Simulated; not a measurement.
# The substitutional impurity Lu_Zn in ZnS (F-43m) at charge −1, part 2 of 2

One charge state (−1) of a substitutional impurity in ZnS (F-43m), run in a cell of 54 host atoms with 1 Zn taken out and 1 Lu put in.

Plane-wave PAW DFT, r2SCAN; relaxation and single points of a defect supercell at fixed charge in a uniform background.

So far: Set-up; Geometry, r2SCAN.

## 3. Levels and charges at this geometry

Level of this step: plane-wave PAW DFT, r2SCAN; single point of a charged defect supercell on the structure relaxed with r2SCAN; PAW set soft_1.

The relaxed structure is kept and the sampling changed to a 2×2×2 shifted mesh. This run also reports how far each state near the gap is spread, and the spin density at the nuclei.

The sampling is now a 2×2×2 shifted mesh.

Input file qm1_M2.point/input.yaml:

```yaml
crystal:
  checkpoint: "../qm1_M2.relax.run"
  host: checkpoint
total_charge: -1
basis:
  ecutwfc: 500
  xc_grid: 2
hamiltonian:
  xc: r2scan
  pseudopotentials: { kind: paw, paw: { folder: soft_1 } }
kpoints:
  mp_grid: { grid: [2, 2, 2], shift: [0.5, 0.5, 0.5] }
magnetization:
  spin_polarized: true
  initial_magnetization: 2
  spin_locking: { lock_magnetization: hard }
scf:
  occupations: { method: fermi_dirac, width: 0.01 }
  max_iter: 60
output:
  forces: true
  eigenvalues: true
  charged_corrections:
    epsilon: 6.09
    static_epsilon: 9.21
    defect_position: [0.666667, 0.333333, 0.666667]
  eigenstates: { localisation: true }
  populations: true
  efg: {}
checkpoint:
  read: "../qm1_M2.relax.run"
  write: "../qm1_M2.point.run"
  compress: false
  write_wavefunctions: false
  write_every: 100000
```

Run with:

```console
$ dft run input.yaml --threads 4 --pin off --max-ram 15073MiB --backend cpu --events-out ev --progress --plain --runs-dir out
```

Numbers of over 12 decimals in the logs are rounded to 6 here.

The program printed:

```text
[...]
crystal.checkpoint: the structure is that of <dir>, a `relax` run, at its step 19: its result, under r2scan at a charge of -1 e; 54 atoms read, 0 with a starting moment; crystal.structure_sha256 for this input is
Lu: projections on atomic orbitals take those of the free atom [Kr 4d10] 4f14 5s2 5p6 5d1 6s2, of charge +0.00 (hamiltonian.pseudopotentials.projection_atoms); the dataset's partial waves leave at most 4.6e-5 of an orbital's norm unspanned inside its sphere
Lu: output.efg is read without spin–orbit coupling, which moves field gradients at and beside such atoms by some per cent and up to a factor of two; PAW files take it under magnetization.noncollinear and magnetization.spin_orbit
[...]
Crystal: 54 atoms, lattice volume = 1057.178 Å³
Basis set: ecut = 500 eV, 26813 PW (Γ), exchange–correlation on 180×180×180 points (8 copies of the dense FFT grid, shifted against one another)
Bands: 305, of which v1, the nominal top of the filled ones, is band 250 counted from 1 (249 counted from 0)
Symmetry: 1 space group operations
[...]
k-points: 4 of 8 (time reversal used)
[...]
Stability of the state it starts from, as read at its close in the collinear treatment: not read, because the mixer in use, unlike msr1, does not test its closes by its own steps (another_mixer); its run was given moments
Starting moments: Σ|m| = 2 μB on 54 of 54 sites; this step starts from the density that it was given
[...]
SCF iter  15: F=-125712.267446 eV  HF=-125712.267446 eV  |F-HF|=1.44e-9  |Δ(HF+E_count)|=   8.25e-9  Δρ=6.65e-7 (↑6.55e-7 ↓6.65e-7)  dr2=1.56e-8  dr2_τ=9.43e-11  dr2_m=1.83e-10  M=2.000 μB ∫|m|=2.047 μB  ethr=1.14e-11  ⟨swp⟩=4.5  Hψ=8446  notcnv=0
SCF 1 converged in 15 iterations: F = -125712.267446 eV  dr2 = 1.56e-8
[...]
this state was not tested for a lower state beside it, because the mixer in use, unlike msr1, does not test its closes by its own steps (another_mixer; see scf.mixing.algorithm and scf.lower_state_search)
SCF converged after 15 iterations
Magnetization: 2.0000 μB (251.0000 up, 249.0000 down)
Absolute magnetization: 2.0701 μB (∫|ρ↑−ρ↓|, with the PAW one-centre terms)
[...]
Per-site moments (μB) at R_I (Å): [(0.0065488, 0.953240), (0.00796241, 0.947134), (0.00626979, 0.956152), [... 51 left out ...]
Free energy (F): -125712.267446 eV
[...]
Internal energy: -125712.266484 eV  (E = F + TS)
E sigma→0 (E₀):  -125712.266965 eV
Entropy (-TS):   -0.000962 eV (-0.018 meV/atom)
Fermi energy:    9.273210 (↑ 9.584304, ↓ 7.354517) eV
[...]
--- Forces (eV/Å), atoms counted from 1 ---
  atom   1  Zn     0.03204939    -0.01346686     0.02744484
  atom   2  S     -0.04133715     0.05974693    -0.06829013
  [... 2 atoms left out ...]
  atom   5  Zn     0.06957224    -0.09970739     0.07874188
  [... 16 atoms left out ...]
  atom  22  S     -0.05618278    -0.14123037    -0.10838866
  [... 1 atom left out ...]
  atom  24  S      0.11566189     0.06382085    -0.02659138
  atom  25  Zn    -0.04686897     0.06257531     0.09322935
  [... 2 atoms left out ...]
  atom  28  S      0.01821543    -0.06329588     0.05162002
  atom  29  Zn    -0.01014086     0.11506571     0.10457967
  [... 10 atoms left out ...]
  atom  40  S      0.07062176     0.12352408     0.03676837
  [... 6 atoms left out ...]
  atom  47  Lu    -0.09671724     0.06719361     0.00296883
  [... 3 atoms left out ...]
  atom  51  Zn     0.11614655     0.10016811    -0.02733020
  [... 1 atom left out ...]
  atom  53  Zn    -0.05891908    -0.03239140    -0.04126516
  [... 1 atom left out ...]
  max |Σ_I F_I| component: 5.72e-4 eV/Å
--- PAW observables at the nuclei: V_zz in 10²¹ V/m², potentials from the cell's mean, atoms counted from 1 ---
  [... 8 lines on atoms farther from the defect left out ...]
  atom   5  Zn V_zz =    +2.368543   η = 0.1818   by run symmetry: allowed
            electrostatic potential = -3943.062460 V   contact ρ = 169882.796073 e/Å³   contact ρ_s (e/Å³): all electrons +6.721549, valence +6.687802
  [... 32 lines on atoms farther from the defect left out ...]
  atom  22  S  V_zz =    -6.431235   η = 0.0953   by run symmetry: allowed
[...]
atom  24  S  V_zz =    -6.475683   η = 0.0874   by run symmetry: allowed
[...]
atom  25  Zn V_zz =    +1.359694   η = 0.8698   by run symmetry: allowed
[...]
atom  28  S  V_zz =    -4.810229   η = 0.1056   by run symmetry: allowed
[...]
atom  29  Zn V_zz =    -1.443872   η = 0.8045   by run symmetry: allowed
[...]
atom  40  S  V_zz =    -7.568955   η = 0.1438   by run symmetry: allowed
[...]
atom  47  Lu V_zz =    -6.978845   η = 0.7046   by run symmetry: allowed
[...]
atom  51  Zn V_zz =    -0.828538   η = 0.1729   by run symmetry: allowed
[...]
atom  53  Zn V_zz =    -0.801819   η = 0.2741   by run symmetry: allowed
[...]
--- Charged-cell corrections in eV (Makov–Payne, q = -1.000 e, ε = 6.090 of the electrons, 9.210 with the ions) ---
[...]
E_corr1          = +0.335193  (monopole, q²α_M/2εL)
  F Makov-Payne    = n/a  (the rows are of the electrons' constant alone; dft place-levels tells what screens the charge)
[...]
--- Band table (eV; the first three rows and the last of 8) ---
[...]
[... further k-points left out ...]
--- Löwdin populations: 54 sites ---
  site symbol       q [e]    m [muB]
     0     Zn     10.6844     0.0132
     1      S      7.1334     0.0066
  [... 2 atoms left out ...]
     4     Zn     10.7746     0.1285
  [... 16 atoms left out ...]
    21      S      6.9245     0.0078
  [... 1 atom left out ...]
    23      S      6.9226     0.0054
    24     Zn     10.6767     0.0131
  [... 2 atoms left out ...]
    27      S      6.9855     0.0495
    28     Zn     10.6867     0.0231
  [... 10 atoms left out ...]
    39      S      6.9038     0.0545
  [... 6 atoms left out ...]
    46     Lu     24.6807     0.5474
  [... 3 atoms left out ...]
    50     Zn     10.6804     0.0103
  [... 1 atom left out ...]
    52     Zn     10.6835     0.0139
  [... 1 atom left out ...]
  spilling = 0.011212 (of n_electrons = 500.000000)
```

It took 7.6 min on 4 threads of Arm Neoverse V2, shared host; peak memory 8.4 GiB.

Under r2SCAN at a 2×2×2 shifted mesh the largest force component on this structure is 0.14 eV/Å, so it isn't at rest in these settings.

From eigenstates.tsv, first k-point; energies on the run's zero. The participation number counts the atoms that a state is spread over, of 54; bands count from 0.

```csv
spin,band,energy (eV),occupation,participation,largest share on,share
down,243,5.209,1.00,32.6,S16,0.07
down,244,5.283,1.00,38.2,S16,0.06
down,245,5.338,1.00,41.0,S16,0.04
down,246,5.408,1.00,29.5,S16,0.09
down,247,5.733,1.00,41.2,S16,0.04
down,248,5.744,1.00,38.6,S16,0.06
down,249,8.962,0.00,51.1,Zn5,0.04
down,250,9.537,0.00,20.5,Zn5,0.14
down,251,9.664,0.00,36.0,Lu47,0.08
down,252,9.787,0.00,11.6,Lu47,0.26
down,253,9.866,0.00,36.9,Lu47,0.10
up,246,5.381,1.00,31.2,S16,0.09
up,247,5.713,1.00,41.2,S16,0.03
up,248,5.723,1.00,39.3,S16,0.05
up,249,8.410,1.00,10.3,Zn5,0.22
up,250,9.078,1.00,49.0,Lu47,0.04
up,251,9.547,0.98,28.3,Lu47,0.12
up,252,9.624,0.02,8.6,Lu47,0.31
up,253,9.754,0.00,11.0,Lu47,0.27
up,254,9.809,0.00,38.0,Lu47,0.09
up,255,9.876,0.00,22.6,Lu47,0.16
up,256,9.917,0.00,40.0,Lu47,0.06
```

Under r2SCAN at the first k-point of a 2×2×2 shifted mesh, the highest filled state is spin up, spread over 28 of 54 atoms, and the lowest empty one, 0.58 eV below it, is spin down, spread over 51 of 54 atoms.

Löwdin populations of the atoms near the centre, and their excess over far atoms of the same element, which can also hold differences between inequivalent host sites (the log counts sites from 0):

```csv
atom,distance from the centre (Å),electrons,excess
Lu47,0.29,24.681,-
S28,2.35,6.986,-0.150
S22,2.53,6.924,-0.211
S24,2.55,6.923,-0.213
S40,2.68,6.904,-0.232
Zn5,3.39,10.775,0.088
Zn51,3.81,10.680,-0.006
Zn53,3.81,10.684,-0.003
```

The largest moments in the atoms' spheres: Lu47 0.14, Zn5 0.07, S40 0.05, S52 0.04, S54 0.04, S28 0.01 μB.

Isotropic hyperfine couplings from the contact spin densities (Fermi contact term with core polarisation, no dipolar part), the largest:

```csv
atom,isotope,distance from the centre (Å),contact spin density (e/Å³),A (MHz)
Lu47,175Lu,0.29,4.92,186.2
Zn5,67Zn,3.39,6.72,139.6
S52,33S,4.52,1.71,43.5
S54,33S,4.55,1.49,38.0
S40,33S,2.68,1.38,35.2
Zn29,67Zn,3.84,1.47,30.6
Zn17,67Zn,6.58,1.21,25.0
Zn11,67Zn,3.96,1.12,23.4
Zn25,67Zn,3.84,0.974,20.2
S42,33S,4.47,0.783,19.9
```

From the caveats of place-levels on the r2SCAN run of this state at a 2×2×2 shifted mesh, each cut to its opening words:

- charge −1 (2 μB): how wide its charge is, is not read beside other atoms or cores, and a band state would take no correction
- charge −1 (2 μB): a band-filling correction moves a carrier to the host's band edge, which changes its energy by -1.028 eV
- charge −1 (2 μB): its alignment with the host at atomic sites is doubtful: the mean over the far sites moves by +0.1037 eV from their farther parts to their nearer, more than [...]
- charge −1 (2 μB): the host's ions (past the first shell or, of a walk that freed a part, those that it held) aren't shown at rest: they stand up to 0.491 Å off their sites, 1.45 [...]
- charge −1 (2 μB): its moments are held at its close (magnetization.spin_locking), by a field of 0.311 eV a Bohr magneton, and its energy and levels are of the state that this [...]
- charge −1 (2 μB): flagged: stability check not made

## 4. What came out

```
charge                                                                 : −1
total moment                                                           : 2.00 μB, locked in the input
energy gained in the first finished relaxation of this state as set up : 1.77 eV, from the randomly displaced start
largest displacement from the ideal sites                              : 0.50 Å
neighbours of Lu47                                                     : S 2.51, S 2.52, S 2.53, S 2.63, Zn 3.10, Zn 3.71, Zn 3.72 Å
move of Lu47 off its site                                              : 0.30 Å
highest filled state at the first k-point                              : spin up, spread over 28 of 54 atoms
lowest empty state at the first k-point                                : 0.58 eV below it, spin down, spread over 51 of 54 atoms
```

At charge −1 the cell relaxes by 1.77 eV from its start (a figure that depends in part on that start) in its first finished relaxation; after the last one (r2SCAN) atoms stand up to 0.50 Å from the ideal sites; at the first k-point the highest filled state is spread over 28 of 54 atoms and the lowest empty one lies 0.58 eV below it. place-levels (r2SCAN) holds charge −1 at 2 μB (lowest) and 0 μB (0.03 eV over the lowest), and puts (0/−1) at 3.16 eV (with band filling) above the valence top, with a gap of 2.70 eV. The energy fell by 1.773 eV from the randomly displaced start; against the sites as typed, Zn5 ends farthest off, by 0.50 Å, once the mean shift is taken out. Against a neutral run at the same places, place-levels reads the difference in charge as wide (2.53 Å where it is widest against the cell, wide from 1.62 Å); the carrier so read can be that of either run. Under r2SCAN at a 2×2×2 shifted mesh, the place-levels run that reads this state adds a band-filling term of -1.03 eV, which it does where it finds carriers beyond a band edge of the host. Under r2SCAN the spin or a carrier reads as spread out; as far as it is, those hyperfine couplings shrink as the cell grows and aren't those of a centre alone. Keep in mind: r2SCAN makes the gap too small and tends to spread out bound carriers; spin–orbit coupling, which can matter with heavy atoms, is left out; force components of up to 0.14 eV/Å remain in a run at the final settings.

[Logs are printed without paths, hosts, clocks, repeated set-up lines and the standing remarks that a program may print on its own settings, such as how far it seeks lower states.]

[Hosts, paths, dates, database ids (printed as entryN), source tags and the programs' standing remarks are cut or masked in the printed files.]

[A defect's name tells the site on which it was built; relaxed atoms can leave that site.]

[For some hosts the program warned that the k-mesh of the response run may be too coarse for force constants and the static dielectric constant; such warnings are not shown here.]
